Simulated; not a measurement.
# GaAs (F-43m) under uniaxial strain along [001], part 2 of 3

Aim: how do the optical modes of GaAs (F-43m) shift and split under this strain?

DFT PBE, scalar-relativistic, plane waves, PAW; PAW set soft_1.

So far: The structure; Bringing the structure to rest.

## (3) Tight relaxation

Phonons need small forces and stress, so the relaxation is finished with tight tolerances on 12×12×12 k points.

Contents of input.yaml:

```yaml
crystal:
  lattice:
    - [0.0, 2.8729471804, 2.8729471804]
    - [2.8729471804, 0.0, 2.8729471804]
    - [2.8729471804, 2.8729471804, 0.0]
  atoms:
    - { symbol: Ga, position: [0.0, 0.0, 0.0] }
    - { symbol: As, position: [0.75, 0.75, 0.75] }
kpoints:
  mp_grid: { grid: [12, 12, 12] }
hamiltonian:
  xc: pbe
  pseudopotentials: { kind: paw, paw: { folder: soft_1 } }
scf:
  occupations: { method: gaussian, width: 0.02 }
output:
  forces: true
  stress: true
  eigenvalues: true
  write_density: true
  write_potential: true
  elf: true
  volumetric_format: npy
relax:
  adjacent_minimum: "off"
  f_tol: 0.001
  max_steps: 60
  cell: { stress_tol: 0.01 }
```

On the command line:

```console
$ dft run input.yaml --threads 4 --pin off --max-ram 10240MiB --backend cpu --events-out ev --progress --plain --runs-dir out
```

Numbers of over 12 decimals in the logs are rounded to 6 here.

What it wrote:

```text
[...]
Crystal: 2 atoms, lattice volume = 47.426 Å³
Basis set: ecut = 420 eV, 941 PW (Γ), exchange–correlation on 60×60×60 points (8 copies of the dense FFT grid, shifted against one another)
Bands: 18, of which v1, the nominal top of the filled ones, is band 14 counted from 1 (13 counted from 0)
Symmetry: 24 space group operations
[...]
k-points: 72 of 1728 (time reversal used)
[...]
k-point 71: bands = [... 10 lower, -2.7578, 0.8730, 3.9856, 4.1772, 11.6894, 11.9908, 12.5541, 13.3222]
--- Relaxed structure (1 steps of the walk, 1 accepted, 1 SCFs on fresh bases) ---
[...]
cell:  # Å, volume = 47.4256 Å³
    - [0.0, 2.8729471804, 2.8729471804]
    - [2.8729471804, 0.0, 2.8729471804]
    - [2.8729471804, 2.8729471804, 0.0]
  atoms:
    - { symbol: Ga, position: [0.0, 0.0, 0.0] }
    - { symbol: As, position: [0.75, 0.75, 0.75] }
[key lines of the parts left out:]
SCF converged after 6 iterations
Free energy (F): -8639.873129 eV
Fermi energy:    7.374946 eV
P = ⅓ Tr σ = 0.0009 GPa (0.009 kbar)
```

It took 4.2 s on 4 threads of Arm Neoverse V1, shared host; peak memory 0.42 GiB.

Little changed from the start: no atom moved by 0.005 Å and no cell edge by 0.1 %.

Numbers from this step:

```
pressure : 8.57e-4 GPa
```

Electrostatic potential energy in the ac plane of a cell with a along [110], b along [-110] and c along [001] of the cube at fractional y = 0.000, with atoms of Ga and As within 0.2 Å of it. With pseudopotentials it is smooth inside the atoms' cores, unlike the true potential.

Ten even steps from '0' (-8 eV) to '9' (41 eV), each cell a mean:
```
96123333216982133333138
31133333311321233333212
12233333321112333333321
33333333333333333333333
33333333333333333333333
33333333333333333333333
33333333333333333333333
33333333333333333333333
33333223333333332223333
33320000233333310001333
33300330133333201310233
33202882023333105950133
22201661022222104740122
11210000121111200100211
73121112213751121012116
97123333217993133332139
```
Columns run along a (8.1 Å; values clipped at the 3rd and 97th percentile), rows up along c (5.7 Å), edges of the conventional cell, whose origin can differ from the input's. Atoms in or near the plane, at fractional coordinates: Ga at (0.50, 0.00), Ga at (0.00, 0.00), As at (0.75, 0.25), As at (0.25, 0.25).

Valence density in the ac plane of a cell with a along [110], b along [-110] and c along [001] of the cube at fractional y = 0.000, with atoms of Ga and As within 0.2 Å of it. It is the smooth field of the valence electrons, not physical close to the nuclei.

Values in e/Å³, 9 rows by 16 columns, each cell a mean:
```
11  1  0  0  0  0  0  6 11  1  0  0  0  0  0  6
 0  0  0  0  0  0  0  0  0  0  0  0  0  0  0  0
 0  0  0  0  0  0  0  0  0  0  0  0  0  0  0  0
 0  0  0  0  0  0  0  0  0  0  0  0  0  0  0  0
 0  0  0  0  0  0  0  0  0  0  0  0  0  0  0  0
 0  0  0  1  2  0  0  0  0  0  0  1  2  0  0  0
 0  0  1 14 24  2  0  0  0  0  1 14 24  2  0  0
 1  0  1  3  5  1  0  1  1  0  1  3  5  1  0  1
19  1  0  0  0  0  1 11 19  1  0  0  0  0  1 11
```
Columns run along a (8.1 Å), rows up along c (5.7 Å), edges of the conventional cell, whose origin can differ from the input's. Atoms in or near the plane, at fractional coordinates: Ga at (0.50, 0.00), Ga at (0.00, 0.00), As at (0.75, 0.25), As at (0.25, 0.25).

ELF in the ac plane of a cell with a along [110], b along [-110] and c along [001] of the cube at fractional y = 0.000, with atoms of Ga and As within 0.2 Å of it. It is the smooth field of the valence electrons, not physical close to the nuclei.

Ten even steps from '0' (0.01) to '9' (0.75), each cell a mean:
```
01333333331002343334320
22321001232223321012332
33310000233333210001233
32200000023332100000123
11000000001111000000011
00000000000000000000000
00001111000000001110000
00013553100000124542100
00257887420001367876310
01478778741002678787620
13676446763115775357741
25884115885237872127863
35996226995347983138974
34798668974335997679953
02489889842013699899631
10357777530102467776420
```
Columns run along a (8.1 Å), rows up along c (5.7 Å), edges of the conventional cell, whose origin can differ from the input's. Atoms in or near the plane, at fractional coordinates: Ga at (0.50, 0.00), Ga at (0.00, 0.00), As at (0.75, 0.25), As at (0.25, 0.25).

The forces vanish by symmetry and the pressure is 0.001 GPa, within the tolerances set. The cell now holds 23.71 Å³/atom.

## (4) Modes at rest

The force constants come from the linear response of the density to a displacement.

The modes at rest are the reference of the series.

input.yaml, the sections that differ from step 3:

```yaml
output:
  eigenvalues: true
phonons:
  method: dfpt
# crystal, kpoints, hamiltonian, scf: as in step 3
# relax: removed
```

What it wrote:

```text
zone centre: on kpoints.mp_grid the ground state, and the responses unless they are solved on pairs of k-points, stand on 163 of the mesh's 1728 k-points, reduced under 8 symmetry operations, with k and −k counted as one. Each operation leaves every solved displacement unchanged or reverses it
[...]
Crystal: 2 atoms, lattice volume = 47.426 Å³
Basis set: ecut = 420 eV, 941 PW (Γ), exchange–correlation on 60×60×60 points (8 copies of the dense FFT grid, shifted against one another)
Bands: 18, of which v1, the nominal top of the filled ones, is band 14 counted from 1 (13 counted from 0)
Symmetry: 24 space group operations
k-points: 163 of 1728 (irreducible under 8 space group operations, time reversal used)
[...]
SCF iter   1: F=—  HF=-8639.954971 eV  |F-HF|=—  |Δ(HF+E_count)|=         —  Δρ=4.21e-2  dr2=4.61e-1  ethr=3.10e-3  ⟨swp⟩=6.0  Hψ=13924  notcnv=0
[...]
SCF iter  10: F=-8639.873129 eV  HF=-8639.873129 eV  |F-HF|=0.00e0  |Δ(HF+E_count)|=  4.07e-10  Δρ=1.29e-8  dr2=5.35e-14  ethr=1.00e-12  ⟨swp⟩=6.0  Hψ=13200  notcnv=0
SCF 1 converged in 10 iterations: F = -8639.873129 eV  dr2 = 5.35e-14
[...]
DFPT response loops at Γ: preconditioner auto → none (the input reference at scf.mixing.eps_inf says where Resta's filter doesn't serve); β = 0.50; Broyden in place of MSR1
SCF converged after 10 iterations
Free energy (F): -8639.873129 eV
[...]
Internal energy: -8639.873129 eV  (E = F + TS)
E sigma→0 (E₀):  -8639.873129 eV
Fermi energy:    7.374946 eV
[...]
--- Band table (eV; the first three rows and the last of 163) ---
  k-point 0: bands = [... 10 lower, -5.0960, 7.2929, 7.2929, 7.2929, 7.4543, 11.0194, 11.0194, 11.0194]
  k-point 1: bands = [... 10 lower, -5.0199, 6.0126, 7.1884, 7.1884, 8.4032, 11.1447, 11.1773, 11.1773]
  k-point 2: bands = [... 10 lower, -4.7982, 4.5938, 6.9405, 6.9405, 8.7317, 11.5350, 11.5350, 11.8328]
  k-point 162: bands = [... 10 lower, -2.7578, 0.8730, 3.9856, 4.1772, 11.6894, 11.9908, 12.5541, 13.3222]
--- Phonons (Γ-DFPT): 2 representative perturbations + reference, on 163 of 1728 k-points (Σ response iterations 6) ---
  k mesh reduced under 8 symmetry operations, with k and −k counted as one. Each operation leaves every solved displacement unchanged or reverses it
  ASR residual: 1.262e-5 → 0.000e0 eV/Å²; symmetrization residual: 1.309e-6 eV/Å²
  ASR residual per site (eV/Å²): 4.29e-6 1.26e-5
  Γ frequencies (cm⁻¹): 0.00 0.00 0.00 251.90 251.90 251.90
  non-analytic LO–TO correction: not included (Born effective charges unavailable; polar crystals: no LO–TO splitting at Γ)
```

Elapsed: 13 s, on 4 threads; peak memory 0.72 GiB; 50 s of CPU time.

The column dr2 measures how far the density is from self-consistency, as an energy; F and HF (Harris–Foulkes) agree once it is small.

This step gave:

- sum-rule residual before enforcement: 1.26e-5 eV/Å²
- point group: -43m
- highest optical mode at the zone centre (no LO-TO term): 251.9 cm⁻¹
- lowest optical zone-centre mode: 251.9 cm⁻¹

Without the LO-TO term. Patterns of degenerate modes are one choice out of their space. The modes at Γ (shares of kinetic energy by element, %):

```csv
mode,frequency (cm⁻¹),symmetry,Ga %,As %
1,0.0,acoustic,48,52
2,0.0,acoustic,48,52
3,0.0,acoustic,48,52
4,251.9,T2,52,48
5,251.9,T2,52,48
6,251.9,T2,52,48
```

Displacements in mode 4 (251.9 cm⁻¹), the largest set to 1:
```
Ga1  0.00  1.00  0.00
As2  0.00 -0.93  0.00
```

Before it was imposed, the acoustic sum rule was missed by 1.3e-5 eV/Å². Small misses are needed for a sound result but don't prove that mesh and cutoff are converged. The lowest optical mode is real, 252 cm⁻¹.

## (5) Relaxation of a member: uniaxial strain of +1 % along [001]

The cell takes a uniaxial strain of +1 % along [001]. The strained length and the angles are held, while the rest of the cell and the atoms relax.

input.yaml, the sections that differ from step 4:

```yaml
crystal:
  lattice:
    - [0.0, 2.8729471804, 2.9016766522]
    - [2.8729471804, 0.0, 2.9016766522]
    - [2.8729471804, 2.8729471804, 0.0]
  atoms:
    - { symbol: Ga, position: [0.0, 0.0, 0.0] }
    - { symbol: As, position: [0.75, 0.75, 0.75] }
  conventional_axes: [[-1, 1, 1], [1, -1, 1], [1, 1, -1]]
output:
  forces: true
  stress: true
  eigenvalues: true
relax:
  adjacent_minimum: "off"
  f_tol: 0.001
  max_steps: 60
  cell: { stress_tol: 0.01, fix: [c, angles] }
# kpoints, hamiltonian, scf: as in step 4
# phonons: removed
```

What it wrote:

```text
[...]
Crystal: 2 atoms, lattice volume = 47.900 Å³
Basis set: ecut = 420 eV, 941 PW (Γ), exchange–correlation on 60×60×60 points (8 copies of the dense FFT grid, shifted against one another)
Bands: 18, of which v1, the nominal top of the filled ones, is band 14 counted from 1 (13 counted from 0)
Symmetry: 8 space group operations
[...]
k-points: 163 of 1728 (time reversal used)
[...]
k-point 162: bands = [... 10 lower, -2.8750, 0.6231, 4.8000, 4.8000, 8.8579, 9.0031, 16.9969, 16.9969]
--- Relaxed structure (3 steps of the walk, 3 accepted, 1 SCFs on fresh bases) ---
[...]
cell:  # Å, volume = 47.6239 Å³
    - [0, 2.864661, 2.9016766522]
    - [2.864661, 0, 2.9016766522]
    - [2.864661, 2.864661, 0]
  atoms:
    - { symbol: Ga, position: [0, 0, 0] }
    - { symbol: As, position: [0.750000, 0.750000, 0.750000] }
[key lines of the parts left out:]
SCF converged after 6 iterations
Free energy (F): -8639.872010 eV
Fermi energy:    7.318461 eV
P = ⅓ Tr σ = -0.2522 GPa (-2.522 kbar)
```

The job ended after 15 s (4 threads; peak memory 0.5 GiB).

Relaxation path:

```csv
step,energy less that of the first step (eV),largest force component (eV/Å),pressure (GPa),volume (Å³)
1,0.0000,0.0000,-0.59,47.90
2,-0.0004,0.0000,-0.30,47.66
3,-0.0004,0.0000,-0.25,47.62
4*,-0.0003,0.0000,-0.25,47.62
```

Relaxation steps marked * repeat the geometry before them on a plane-wave basis chosen anew for their cell, so energy and pressure can jump there.

Forces are held to the 8 operations that the run works with; a distortion that breaks them can't arise in this run.

```csv
"conventional cell, symmetrised",before,after,change
a (Å),4.063,4.051,-0.3 %
b (Å),4.063,4.051,-0.3 %
c (Å),5.803,5.803,-0.0 %
volume (Å³/atom),23.95,23.81,-0.6 %
```

The relaxed structure:

```
Ga As
1.0
     0.00000    2.86466    2.90168
     2.86466    0.00000    2.90168
     2.86466    2.86466    0.00000
Ga As
1 1
Direct
  0.00000 0.00000 0.00000
  0.75000 0.75000 0.75000
```

This step gave:

```yaml
pressure: -0.2522 GPa
volume_per_atom: 23.81 Å³
gap_on_the_k_mesh: 0.1061 eV
```

The forces vanish by symmetry.

## (6) Zone-centre modes of the member: uniaxial strain of +1 % along [001]

The zone-centre modes follow for uniaxial strain of +1 % along [001].

input.yaml, the sections that differ from step 5:

```yaml
crystal:
  lattice:
    - [0.0, 2.8646607477, 2.9016766522]
    - [2.8646607477, 0.0, 2.9016766522]
    - [2.8646607477, 2.8646607477, 0.0]
  atoms:
    - { symbol: Ga, position: [0.0, 0.0, 0.0] }
    - { symbol: As, position: [0.75, 0.75, 0.75] }
output:
  eigenvalues: true
phonons:
  method: dfpt
# kpoints, hamiltonian, scf: as in step 5
# relax: removed
```

What it wrote:

```text
[...]
Crystal: 2 atoms, lattice volume = 47.624 Å³
Basis set: ecut = 420 eV, 941 PW (Γ), exchange–correlation on 60×60×60 points (8 copies of the dense FFT grid, shifted against one another)
Bands: 18, of which v1, the nominal top of the filled ones, is band 14 counted from 1 (13 counted from 0)
Symmetry: 8 space group operations
k-points: 280 of 1728 (irreducible under 4 space group operations, time reversal used)
[...]
SCF iter   1: F=—  HF=-8639.953610 eV  |F-HF|=—  |Δ(HF+E_count)|=         —  Δρ=4.19e-2  dr2=4.59e-1  ethr=3.10e-3  ⟨swp⟩=6.0  Hψ=23849  notcnv=0
[...]
SCF iter  10: F=-8639.872010 eV  HF=-8639.872010 eV  |F-HF|=0.00e0  |Δ(HF+E_count)|=  4.13e-10  Δρ=1.30e-8  dr2=5.18e-14  ethr=1.00e-12  ⟨swp⟩=6.0  Hψ=22770  notcnv=0
SCF 1 converged in 10 iterations: F = -8639.872010 eV  dr2 = 5.18e-14
[...]
DFPT response loops at Γ: preconditioner auto → Kerker (q_TF=auto, 2.497 Å⁻¹) (partly filled bands, converged f_vac=0.095); β = 1.00, the filter's whole step (`scf.mixing.beta` (0.50) is not read by the response loops under this deck's `scf.mixing.preconditioner`; to damp them name `kerker` or `kerker_dos`, under which they read `scf.mixing.beta`, and type it under 1.00, their step now; both keys bind the ground state too); Broyden in place of MSR1
SCF converged after 10 iterations
Free energy (F): -8639.872010 eV
[...]
Internal energy: -8639.872010 eV  (E = F + TS)
E sigma→0 (E₀):  -8639.872010 eV
Entropy (-TS):   -0.000000 eV (-0.000 meV/atom)
Fermi energy:    7.318461 eV
[...]
--- Band table (eV; the first three rows and the last of 280) ---
  k-point 0: bands = [... 10 lower, -5.1204, 7.1922, 7.2642, 7.2642, 7.3703, 10.9546, 10.9546, 10.9894]
  k-point 1: bands = [... 10 lower, -5.0447, 5.9521, 7.1104, 7.1627, 8.3300, 11.0731, 11.1124, 11.1494]
  k-point 2: bands = [... 10 lower, -4.8245, 4.5410, 6.8584, 6.9221, 8.6616, 11.4741, 11.4756, 11.7759]
  k-point 279: bands = [... 10 lower, -2.8750, 0.6231, 4.8000, 4.8000, 8.8579, 9.0031, 16.9969, 16.9969]
[...]
ASR residual: 1.822e-5 → 0.000e0 eV/Å²; symmetrization residual: 3.536e-6 eV/Å²
  ASR residual per site (eV/Å²): 9.39e-6 1.82e-5
  Γ frequencies (cm⁻¹): 0.00 0.00 0.00 250.51 250.51 250.62
[...]
```

Run time: 35 s. Hardware: 4 threads; peak memory 0.99 GiB; 2.2 min of CPU time.

Numbers from this step:

```
sum-rule residual before enforcement                    : 1.82e-5 eV/Å²
point group                                             : -42m
highest optical mode at the zone centre (no LO-TO term) : 250.6 cm⁻¹
lowest optical zone-centre mode                         : 250.5 cm⁻¹
```

Without the LO-TO term. Patterns of degenerate modes are one choice out of their space. The modes at Γ (shares of kinetic energy by element, %):

```csv
mode,frequency (cm⁻¹),symmetry,Ga %,As %
1,0.0,acoustic,48,52
2,0.0,acoustic,48,52
3,0.0,acoustic,48,52
4,250.5,E,52,48
5,250.5,E,52,48
6,250.6,B2,52,48
```

Without the LO-TO term the lowest optical mode is real, 251 cm⁻¹, and the highest lies at 250.6 cm⁻¹.

(Part 2 of 3 ends here.)

[Logs are printed without paths, hosts, clocks, repeated set-up lines and the standing remarks that a program may print on its own settings, such as how far it seeks lower states.]

[Hosts, paths, dates, database ids (printed as entryN), source tags and the programs' standing remarks are cut or masked in the printed files.]
